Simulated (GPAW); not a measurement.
Consider SrN2 (I4/mmm).

```xyz
3
Lattice="-1.9060 1.9060 3.1413 1.9060 -1.9060 3.1413 1.9060 1.9060 -3.1413" Properties=species:S:1:pos:R:3 pbc="T T T"
Sr    0.0000    0.0000    0.0000
N     0.0000    0.0000    3.7545
N     0.0000    0.0000    2.5281
```

Absorber: atom 2, with 1 N at 1.23 Å, 1 Sr at 2.53 Å and 4 Sr at 2.76 Å (distorted octahedral, site symmetry 4mm). Method: GPAW, LDA, excited-electron core hole (neutral cell), 15-atom cell with 6.3 Å between holes, 4×4×4 k points, dipole transitions, Gaussian full width 0.9 eV up to 4 eV, rising linearly to 3.5 eV at 25 eV.

Q: What does the N K edge look like?

Main maxima up to 24 eV above the zero (height): 0.3 eV (2.78), 5.8 eV (2.06), 11.5 eV (1.28) and 14.1 eV (1.61). A K edge sees empty p states on the absorber. The total-energy difference is 402.44 eV. One term is added: -7.76 eV, since the hole is spin-paired here and a spin-polarised one costs that much less in the free atom (computed apart). The photon energy is then 394.68 eV. The functional leaves an error in such absolute values: in the free atom LDA prices this hole 3.5 eV below PBE (computed apart), and PBE is itself good to a few eV.

The N K spectrum (energy from the lowest empty level; intensity scaled to a mean of 1 over the first 20 eV; polarised curves are means over the symmetry-equivalent atoms):

```tsv
E (eV)	isotropic	ε ⊥ c	ε ∥ c
-2.00	0.00	0.00	0.00
-1.25	0.00	0.01	0.00
-0.50	0.52	0.77	0.01
0.25	2.75	4.10	0.05
1.00	1.04	1.55	0.01
1.75	0.08	0.12	0.01
2.50	0.14	0.18	0.05
3.25	0.46	0.62	0.13
4.00	0.72	0.99	0.17
4.75	1.29	1.80	0.29
5.50	1.98	2.59	0.75
6.25	1.82	1.85	1.74
7.00	0.83	0.66	1.16
7.75	0.37	0.29	0.54
8.50	0.36	0.28	0.52
9.25	0.51	0.40	0.73
10.00	0.79	0.53	1.32
10.75	1.13	0.63	2.12
11.50	1.28	0.63	2.57
12.25	1.19	0.47	2.63
13.00	1.29	0.31	3.23
13.75	1.56	0.30	4.09
14.50	1.54	0.38	3.86
15.25	1.22	0.50	2.66
16.00	0.98	0.64	1.64
16.75	0.88	0.76	1.13
17.50	0.82	0.83	0.81
18.25	0.79	0.89	0.59
19.00	0.78	0.94	0.47
19.75	0.74	0.88	0.45
20.50	0.64	0.71	0.49
21.25	0.55	0.54	0.58
22.00	0.55	0.45	0.73
22.75	0.61	0.45	0.93
23.50	0.70	0.49	1.10
24.25	0.78	0.57	1.21
25.00	0.83	0.64	1.21
25.75	0.84	0.70	1.11
26.50	0.79	0.72	0.94
27.25	0.72	0.71	0.75
28.00	0.66	0.70	0.57
28.75	0.61	0.69	0.45
```

The holes are only 6.3 Å apart, so the shape is probably not converged with cell size; no larger cell was run here. The mesh is coarse (0.31 Å⁻¹ between points), so small maxima may be mesh ripples. The structure is a published determination, not relaxed.

Measured cost of the runs behind these results (GPAW, LDA, SrN2, cutoff 500 eV), all on 4 MPI ranks of Intel Xeon Platinum 8488C (Sapphire Rapids), shared host:

| run | atoms | k-mesh | spectrum's k-mesh | empty bands | core hole | wall time |
| --- | --- | --- | --- | --- | --- | --- |
| SCF | 3 | 9×9×9 | – | – | – | 9.9 s |
| core-level spectrum | 15 | 3×3×3 | 4×4×4 | 138 | XCH | 78 s |

[Banner, clock and machine lines of the logs are left out without a mark of their own.]

[Logs are printed without paths, hosts, clocks, repeated set-up lines and the standing remarks that a program may print on its own settings, such as how far it seeks lower states.]

[Hosts, paths, dates, database ids (printed as entryN), source tags and the programs' standing remarks are cut or masked in the printed files.]

[Lists of maxima count a maximum above −3 eV only where it reaches 4 % of the highest in the window and stands out from its surroundings by 2 % of it (1.5 % where it reaches 55 %); shoulders and weaker maxima are passed over, and of the rest the first, up to two pre-edge ones and the few strongest are named.]
